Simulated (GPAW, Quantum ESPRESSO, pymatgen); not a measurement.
# Which functional reproduces the cell of Sn2Pt?

A determination of Sn2Pt (Journal of Alloys Compd. 215 175 1994; from the Crystallography Open Database) has the symmetry Fm-3m by its coordinates and, in the standard setting, a = 6.4390 Å; the temperature isn't stated. Of 2 other database entries left by a screen for date, conditions and known doubts (one for each paper, copies merged, outliers from papers on other subjects dropped), 2 agree within 0.3 % on the edges; their volumes differ by -0.7 to -0.3 %. The calculations give a static lattice, without the thermal and zero-point expansion that the measured cell holds, so a cell somewhat smaller than measured can be the better one. The base settings aren't converged: a higher cutoff moves the PBEsol volume by -0.8 %. How near does each level of theory come, and at what cost?

Program: Quantum ESPRESSO 7.5. Level of theory: plane-wave DFT, scalar-relativistic, without spin-orbit coupling; levels PBEsol, LDA, vdW-DF-cx, rVV10, rev-vdW-DF2 and PBEsol-D3(BJ), program as each step says. Results are calculated unless marked as measured.

### 1. The structure

It takes space group Fm-3m (No. 225, cubic). Conventional cell: a = 6.439 Å, b = 6.439 Å, c = 6.439 Å, α = 90.00°, β = 90.00°, γ = 90.00°. Nearest to Sn lie 4 Pt at 2.79 Å. Nearest to Pt lie 8 Sn at 2.79 Å. Farther neighbours are not listed.

### 2. PBEsol, the base run (Quantum ESPRESSO, GBRV 1.5 ultrasoft)

PBEsol is the base level; it sets the cell against which the other runs are read. The cutoff is 544 eV.

File pw.in:

```
&control
  calculation = 'vc-relax'
  pseudo_dir = './'
  outdir = './tmp'
  disk_io = 'none'
  tstress = .true.
  tprnfor = .true.
  forc_conv_thr = 3.89e-04
  etot_conv_thr = 1.0e-4
  nstep = 60
/
&system
  ibrav = 0
  nat = 3
  ntyp = 2
  ecutwfc = 40
  ecutrho = 240
  occupations = 'smearing'
  smearing = 'fd'
  degauss = 0.00367
/
&electrons
  conv_thr = 1.5e-08
  mixing_beta = 0.4
  electron_maxstep = 120
/
&ions
/
&cell
  press_conv_thr = 0.15
/
ATOMIC_SPECIES
  Sn 118.710 sn_pbesol_v1.4.uspp.F.UPF
  Pt 195.084 pt_pbesol_v1.4.uspp.F.UPF
CELL_PARAMETERS angstrom
  0.00000000 3.21950000 3.21950000
  3.21950000 0.00000000 3.21950000
  3.21950000 3.21950000 0.00000000
ATOMIC_POSITIONS crystal
  Sn 0.25000000 0.25000000 0.25000000
  Sn 0.75000000 0.75000000 0.75000000
  Pt 0.00000000 0.00000000 0.00000000
K_POINTS automatic
  9 9 9 0 0 0
```

On the command line:

```bash
$ OMP_NUM_THREADS=1 mpirun -n 4 pw.x -nk 4 -in pw.in > pw.x.log
```

The program printed:

```text
Program PWSCF v.7.5 starts

     This program is part of the open-source Quantum ESPRESSO suite
     for quantum simulation of materials; please cite
         "P. Giannozzi et al., J. Phys.:Condens. Matter 21 395502 (2009);
         "P. Giannozzi et al., J. Phys.:Condens. Matter 29 465901 (2017);
         "P. Giannozzi et al., J. Chem. Phys. 152 154105 (2020);
          URL
     in publications or presentations arising from this work. More details at

     Parallel version (MPI & OpenMP), running on       4 processor cores
     Number of MPI processes:                 4
     Threads/MPI process:                     1

     MPI processes distributed on     1 nodes
     32676 MiB available memory on the printing compute node when the environment starts

     Current dimensions of program PWSCF are:
     Max number of different atomic species (ntypx) = 10
     Max number of k-points (npk) =  40000
     Max angular momentum in pseudopotentials (lmaxx) =  4
     Message from routine setup:
     using ibrav=0 with symmetry is DISCOURAGED, use correct ibrav instead

     K-points division:     npool     =       4
     Subspace diagonalization in iterative solution of the eigenvalue problem:
     a serial algorithm will be used

     G-vector sticks info
     --------------------
     sticks:   dense  smooth     PW     G-vecs:    dense   smooth      PW
     Sum        1237     823    253                28475    15473    2637

     Using Slab Decomposition

     bravais-lattice index     =            0
     lattice parameter (alat)  =       8.6040  a.u.
     unit-cell volume          =     450.3933 (a.u.)^3
     number of atoms/cell      =            3
     number of atomic types    =            2
     number of electrons       =        44.00
     number of Kohn-Sham states=           26
     kinetic-energy cutoff     =      40.0000  Ry
     charge density cutoff     =     240.0000  Ry
     scf convergence threshold =      1.5E-08
     mixing beta               =       0.4000
     number of iterations used =            8  plain     mixing
     energy convergence thresh.=      1.0E-04
     force convergence thresh. =      3.9E-04
     press convergence thresh. =      1.5E-01
     Exchange-correlation= SLA  PW   PSX  PSC
                           (   1   4  10   8   0   0   0)
     nstep                     =           60

     celldm(1)=   8.604037  celldm(2)=   0.000000  celldm(3)=   0.000000
     celldm(4)=   0.000000  celldm(5)=   0.000000  celldm(6)=   0.000000

     crystal axes: (cart. coord. in units of alat)
               a(1) = (   0.000000   0.707107   0.707107 )
               a(2) = (   0.707107   0.000000   0.707107 )
               a(3) = (   0.707107   0.707107   0.000000 )

     reciprocal axes: (cart. coord. in units 2 pi/alat)
               b(1) = ( -0.707107  0.707107  0.707107 )
               b(2) = (  0.707107 -0.707107  0.707107 )
               b(3) = (  0.707107  0.707107 -0.707107 )

     PseudoPot. # 1 for Sn read from file:
     ./sn_pbesol_v1.4.uspp.F.UPF
     Pseudo is Ultrasoft + core correction, Zval = 14.0
     Generated by new atomic code, or converted to UPF format
     Using radial grid of  891 points,  6 beta functions with:
                l(1) =   0
                l(2) =   0
                l(3) =   1
                l(4) =   1
                l(5) =   2
                l(6) =   2
     Q(r) pseudized with  8 coefficients,  rinner =    1.350   1.350   1.350
                                                       1.350   1.350

     PseudoPot. # 2 for Pt read from file:
     ./pt_pbesol_v1.4.uspp.F.UPF
     Pseudo is Ultrasoft + core correction, Zval = 16.0
     Generated by new atomic code, or converted to UPF format
     Using radial grid of  985 points,  6 beta functions with:
                l(1) =   0
                l(2) =   0
                l(3) =   1
                l(4) =   1
[...]
Q(r) pseudized with  8 coefficients,  rinner =    1.300   1.300   1.300
                                                       1.300   1.300

     atomic species   valence    mass     pseudopotential
     Sn               14.00   118.71000     Sn( 1.00)
     Pt               16.00   195.08400     Pt( 1.00)

     48 Sym. Ops., with inversion, found

   Cartesian axes

     site n.     atom                  positions (alat units)
         1        Sn     tau(   1) = (   0.3535534   0.3535534   0.3535534  )
         2        Sn     tau(   2) = (   1.0606602   1.0606602   1.0606602  )
         3        Pt     tau(   3) = (   0.0000000   0.0000000   0.0000000  )

     number of k points=    35  Fermi-Dirac smearing, width (Ry)=  0.0037
     [... k-point list left out ...]

     Dense  grid:    28475 G-vectors     FFT dimensions: (  45,  45,  45)

     Smooth grid:    15473 G-vectors     FFT dimensions: (  36,  36,  36)

     Estimated max dynamical RAM per process >      55.06 MB

     Estimated total dynamical RAM >     199.37 MB

     Check: negative core charge=   -0.000001

     Initial potential from superposition of free atoms

     starting charge      41.4999, renormalised to      44.0000

     negative rho (up, down):  1.930E-01 0.000E+00
     Starting wfcs are   30 randomized atomic wfcs

[...]
a(1) = (   0.000000   0.707669   0.707669 )
               a(2) = (   0.707669   0.000000   0.707669 )
               a(3) = (   0.707669   0.707669   0.000000 )

     reciprocal axes: (cart. coord. in units 2 pi/alat)
               b(1) = ( -0.706545  0.706545  0.706545 )
               b(2) = (  0.706545 -0.706545  0.706545 )
               b(3) = (  0.706545  0.706545 -0.706545 )

     PseudoPot. # 1 for Sn read from file:
     ./sn_pbesol_v1.4.uspp.F.UPF
     Pseudo is Ultrasoft + core correction, Zval = 14.0
     Generated by new atomic code, or converted to UPF format
     Using radial grid of  891 points,  6 beta functions with:
[...]
Q(r) pseudized with  8 coefficients,  rinner =    1.350   1.350   1.350
                                                       1.350   1.350

     PseudoPot. # 2 for Pt read from file:
     ./pt_pbesol_v1.4.uspp.F.UPF
     Pseudo is Ultrasoft + core correction, Zval = 16.0
     Generated by new atomic code, or converted to UPF format
     Using radial grid of  985 points,  6 beta functions with:
[...]
l(2) =   0
                l(3) =   1
                l(4) =   1
                l(5) =   2
                l(6) =   2
     Q(r) pseudized with  8 coefficients,  rinner =    1.300   1.300   1.300
                                                       1.300   1.300

     atomic species   valence    mass     pseudopotential
     Sn               14.00   118.71000     Sn( 1.00)
     Pt               16.00   195.08400     Pt( 1.00)

     48 Sym. Ops., with inversion, found

   Cartesian axes

     site n.     atom                  positions (alat units)
         1        Sn     tau(   1) = (   0.3538343   0.3538343   0.3538343  )
         2        Sn     tau(   2) = (   1.0615028   1.0615028   1.0615028  )
         3        Pt     tau(   3) = (   0.0000000  -0.0000000   0.0000000  )

     number of k points=    35  Fermi-Dirac smearing, width (Ry)=  0.0037
     [... k-point list left out ...]

     Dense  grid:    28475 G-vectors     FFT dimensions: (  45,  45,  45)

     Smooth grid:    15473 G-vectors     FFT dimensions: (  36,  36,  36)

     Estimated max dynamical RAM per process >      55.51 MB

     Estimated total dynamical RAM >     201.20 MB

     Check: negative core charge=   -0.000001

     Initial potential from superposition of free atoms

     starting charge      41.4999, renormalised to      44.0000

[...]
Starting wfcs are   30 randomized atomic wfcs

[...]
per-process dynamical memory:    51.6 Mb

     Self-consistent Calculation

[...]
c_bands:  5 eigenvalues not converged
     c_bands:  2 eigenvalues not converged
     c_bands:  2 eigenvalues not converged
     c_bands:  1 eigenvalues not converged
[...]
total energy              =    -528.47336073 Ry
[...]
iteration #  9     ecut=    40.00 Ry     beta= 0.40
     Davidson diagonalization with overlap
     ethr =  4.39E-07,  avg # of iterations =  1.9

[...]
total cpu time spent up to now is       40.2 secs

     total energy              =    -528.47337817 Ry
     estimated scf accuracy    <       0.00001628 Ry

     iteration # 10     ecut=    40.00 Ry     beta= 0.40
     Davidson diagonalization with overlap
     ethr =  3.70E-08,  avg # of iterations =  3.7

[...]
total cpu time spent up to now is       41.2 secs

     total energy              =    -528.47338186 Ry
     estimated scf accuracy    <       0.00000057 Ry

     iteration # 11     ecut=    40.00 Ry     beta= 0.40
     Davidson diagonalization with overlap
     ethr =  1.29E-09,  avg # of iterations =  4.6

     negative rho (up, down):  1.735E-01 0.000E+00

     total cpu time spent up to now is       42.4 secs

     total energy              =    -528.47338221 Ry
     estimated scf accuracy    <       0.00000013 Ry

     iteration # 12     ecut=    40.00 Ry     beta= 0.40
     Davidson diagonalization with overlap
     ethr =  3.06E-10,  avg # of iterations =  2.2

     negative rho (up, down):  1.735E-01 0.000E+00

     total cpu time spent up to now is       43.3 secs

     total energy              =    -528.47338225 Ry
     estimated scf accuracy    <          3.1E-09 Ry

     iteration # 13     ecut=    40.00 Ry     beta= 0.40
     Davidson diagonalization with overlap
     ethr =  7.07E-12,  avg # of iterations =  4.9

     negative rho (up, down):  1.735E-01 0.000E+00

     total cpu time spent up to now is       44.6 secs

     End of self-consistent calculation
     [... eigenvalues left out ...]
     the Fermi energy is    14.1084 ev

!    total energy              =    -528.47338225 Ry
     estimated scf accuracy    <          4.0E-11 Ry
     smearing contrib. (-TS)   =      -0.00089164 Ry
     internal energy E=F+TS    =    -528.47249061 Ry

     The total energy is F=E-TS. E is the sum of the following terms:
     one-electron contribution =    -162.62016233 Ry
     hartree contribution      =     114.17612175 Ry
     xc contribution           =    -141.97366111 Ry
     ewald contribution        =    -338.05478892 Ry

     convergence has been achieved in  13 iterations

     negative rho (up, down):  1.735E-01 0.000E+00

     Forces acting on atoms (cartesian axes, Ry/au):

     atom    1 type  1   force =     0.00000000    0.00000000   -0.00000000
     atom    2 type  1   force =    -0.00000000   -0.00000000    0.00000000
     atom    3 type  2   force =    -0.00000000    0.00000000    0.00000000

     Total force =     0.000000     Total SCF correction =     0.000000

     Computing stress (Cartesian axis) and pressure

     negative rho (up, down):  1.735E-01 0.000E+00
          total   stress  (Ry/bohr**3)                   (kbar)     P=       -0.08
  -0.00000057   0.00000000   0.00000000           -0.08        0.00        0.00
   0.00000000  -0.00000057  -0.00000000            0.00       -0.08       -0.00
   0.00000000  -0.00000000  -0.00000057            0.00       -0.00       -0.08

     Message from routine punch:
     Nothing written, as per user request (disk_io='none')

     [... timings left out ...]
=------------------------------------------------------------------------------=
   JOB DONE.
=------------------------------------------------------------------------------=
```

The job ended after 46 s (4 MPI ranks of Arm Neoverse V1, shared host; peak memory 0.36 GiB; 3 min of CPU time).

Little changed from the start: no atom moved by 0.005 Å and no cell edge by 0.1 %.

Quantum ESPRESSO ends a cell relaxation with one calculation on a basis chosen anew, whose energy isn't comparable with those of the walk. The program keeps the symmetry of the start, so no distortion to lower symmetry was tested.

Conventional cell: a = 6.4441 Å (+0.08 %); volume 22.300 Å³ an atom.

PBEsol: volume error +0.2 %.

### 3. LDA

LDA binds too strongly as a rule, so it should give a small cell.

Edit pw.in of step 2 so:

```diff
@@ -32,4 +32,4 @@
 ATOMIC_SPECIES
-  Sn 118.710 sn_pbesol_v1.4.uspp.F.UPF
-  Pt 195.084 pt_pbesol_v1.4.uspp.F.UPF
+  Sn 118.710 sn_lda_v1.4.uspp.F.UPF
+  Pt 195.084 pt_lda_v1.4.uspp.F.UPF
 CELL_PARAMETERS angstrom
```

The program printed:

```text
[banner, memory and clock lines left out]
Program PWSCF v.7.5 starts

          URL

     Message from routine setup:
     using ibrav=0 with symmetry is DISCOURAGED, use correct ibrav instead

     G-vector sticks info

     bravais-lattice index     =            0
     lattice parameter (alat)  =       8.6040  a.u.
     unit-cell volume          =     450.3933 (a.u.)^3
     number of atoms/cell      =            3
[...]
Computing stress (Cartesian axis) and pressure

     negative rho (up, down):  1.705E-01 0.000E+00
          total   stress  (Ry/bohr**3)                   (kbar)     P=        0.85
[...]
-0.00000000   0.00000575  -0.00000000           -0.00        0.85       -0.00
   0.00000000  -0.00000000   0.00000575            0.00       -0.00        0.85

     Message from routine punch:
     Nothing written, as per user request (disk_io='none')

     [... timings left out ...]
[key lines of the parts left out:]
!    total energy              =    -528.69277956 Ry
the Fermi energy is    14.3695 ev
convergence has been achieved in  14 iterations
```

The job ended after 51 s (4 MPI ranks; peak memory 0.36 GiB).

Conventional cell: a = 6.3946 Å (-0.69 %); volume 21.790 Å³ an atom.

LDA: volume error -2.1 %, against +0.2 % for PBEsol; the edges move by 0.77 % at most.

### 4. vdW-DF-cx

vdW-DF-cx is a nonlocal functional that holds dispersion in the density itself; it runs on the PBE potentials.

Edit pw.in of step 3 so:

```diff
@@ -20,2 +20,3 @@
   degauss = 0.00367
+  input_dft = 'vdw-df-cx'
 /
@@ -32,4 +33,4 @@
 ATOMIC_SPECIES
-  Sn 118.710 sn_lda_v1.4.uspp.F.UPF
-  Pt 195.084 pt_lda_v1.4.uspp.F.UPF
+  Sn 118.710 sn_pbe_v1.4.uspp.F.UPF
+  Pt 195.084 pt_pbe_v1.4.uspp.F.UPF
 CELL_PARAMETERS angstrom
```

The program printed:

```text
[banner, memory and clock lines left out]
Program PWSCF v.7.5 starts

          URL

     IMPORTANT: XC functional enforced from input :
     Exchange-correlation= VDW-DF-CX
                           (   1   4  27   0   1   0   0)
     Any further DFT definition will be discarded
     Please, verify this is what you really want

     Message from routine setup:
     using ibrav=0 with symmetry is DISCOURAGED, use correct ibrav instead

[...]
0.00000000   0.00000000  -0.00000201            0.00        0.00       -0.30

     Message from routine punch:
     Nothing written, as per user request (disk_io='none')

     [... timings left out ...]
Note: The following floating-point exceptions are signalling: IEEE_UNDERFLOW_FLAG
Note: The following floating-point exceptions are signalling: IEEE_UNDERFLOW_FLAG
Note: The following floating-point exceptions are signalling: IEEE_UNDERFLOW_FLAG
Note: The following floating-point exceptions are signalling: IEEE_UNDERFLOW_FLAG
[key lines of the parts left out:]
!    total energy              =    -528.56743992 Ry
the Fermi energy is    13.9533 ev
convergence has been achieved in  14 iterations
```

Elapsed: 74 s, on 4 MPI ranks; peak memory 0.51 GiB.

Conventional cell: a = 6.4625 Å (+0.36 %); volume 22.492 Å³ an atom.

vdW-DF-cx: volume error +1.1 %, against +0.2 % for PBEsol; the edges move by 0.29 % at most.

### 5. rVV10

rVV10 joins a stiff exchange to a nonlocal correlation term; it runs on the PBE potentials.

Edit pw.in of step 4 so:

```diff
@@ -20,3 +20,3 @@
   degauss = 0.00367
-  input_dft = 'vdw-df-cx'
+  input_dft = 'rvv10'
 /
```

The program printed:

```text
[banner, memory and clock lines left out]
Program PWSCF v.7.5 starts

          URL

     IMPORTANT: XC functional enforced from input :
     Exchange-correlation= RVV10
                           (   1   4  13   4  26   0   0)
     Any further DFT definition will be discarded
     Please, verify this is what you really want

     Message from routine setup:
     using ibrav=0 with symmetry is DISCOURAGED, use correct ibrav instead

     G-vector sticks info
[...]
Computing stress (Cartesian axis) and pressure

     negative rho (up, down):  1.771E-01 0.000E+00
          total   stress  (Ry/bohr**3)                   (kbar)     P=       -0.29
[...]
0.00000000  -0.00000196   0.00000000            0.00       -0.29        0.00
   0.00000000   0.00000000  -0.00000196            0.00        0.00       -0.29

     Message from routine punch:
     Nothing written, as per user request (disk_io='none')

     [... timings left out ...]
[key lines of the parts left out:]
!    total energy              =    -529.80476435 Ry
the Fermi energy is    12.9167 ev
convergence has been achieved in  13 iterations
```

Wall time 76 s (4 MPI ranks); peak memory 0.55 GiB; 5.1 min of CPU time.

Conventional cell: a = 6.6103 Å (+2.66 %); volume 24.070 Å³ an atom.

rVV10: volume error +8.2 %, against +0.2 % for PBEsol; the edges move by 2.58 % at most.

### 6. rev-vdW-DF2

rev-vdW-DF2 pairs the second vdW-DF kernel with a softer exchange; it runs on the PBE potentials.

Edit pw.in of step 5 so:

```diff
@@ -20,3 +20,3 @@
   degauss = 0.00367
-  input_dft = 'rvv10'
+  input_dft = 'vdw-df2-b86r'
 /
```

The program printed:

```text
[banner, memory and clock lines left out]
Program PWSCF v.7.5 starts

          URL

     IMPORTANT: XC functional enforced from input :
     Exchange-correlation= VDW-DF2-B86R
                           (   1   4  26   0   2   0   0)
     Any further DFT definition will be discarded
     Please, verify this is what you really want

     Message from routine setup:
     using ibrav=0 with symmetry is DISCOURAGED, use correct ibrav instead

[...]
-0.00000000  -0.00000000  -0.00000508           -0.00       -0.00       -0.75

     Message from routine punch:
     Nothing written, as per user request (disk_io='none')

     [... timings left out ...]
Note: The following floating-point exceptions are signalling: IEEE_UNDERFLOW_FLAG
Note: The following floating-point exceptions are signalling: IEEE_UNDERFLOW_FLAG
Note: The following floating-point exceptions are signalling: IEEE_UNDERFLOW_FLAG
Note: The following floating-point exceptions are signalling: IEEE_UNDERFLOW_FLAG
[key lines of the parts left out:]
!    total energy              =    -529.13426537 Ry
the Fermi energy is    13.5100 ev
convergence has been achieved in  16 iterations
```

Run time: 83 s. Hardware: 4 MPI ranks; peak memory 0.55 GiB; 5.5 min of CPU time.

Conventional cell: a = 6.5155 Å (+1.19 %); volume 23.049 Å³ an atom.

rev-vdW-DF2: volume error +3.6 %, against +0.2 % for PBEsol; the edges move by 1.11 % at most.

(Part 1 of 2 ends here.)

[Logs are printed without paths, hosts, clocks, repeated set-up lines and the standing remarks that a program may print on its own settings, such as how far it seeks lower states.]

[Hosts, paths, dates, database ids (printed as entryN), source tags and the programs' standing remarks are cut or masked in the printed files.]

[Quantum ESPRESSO's closing line is left out.]
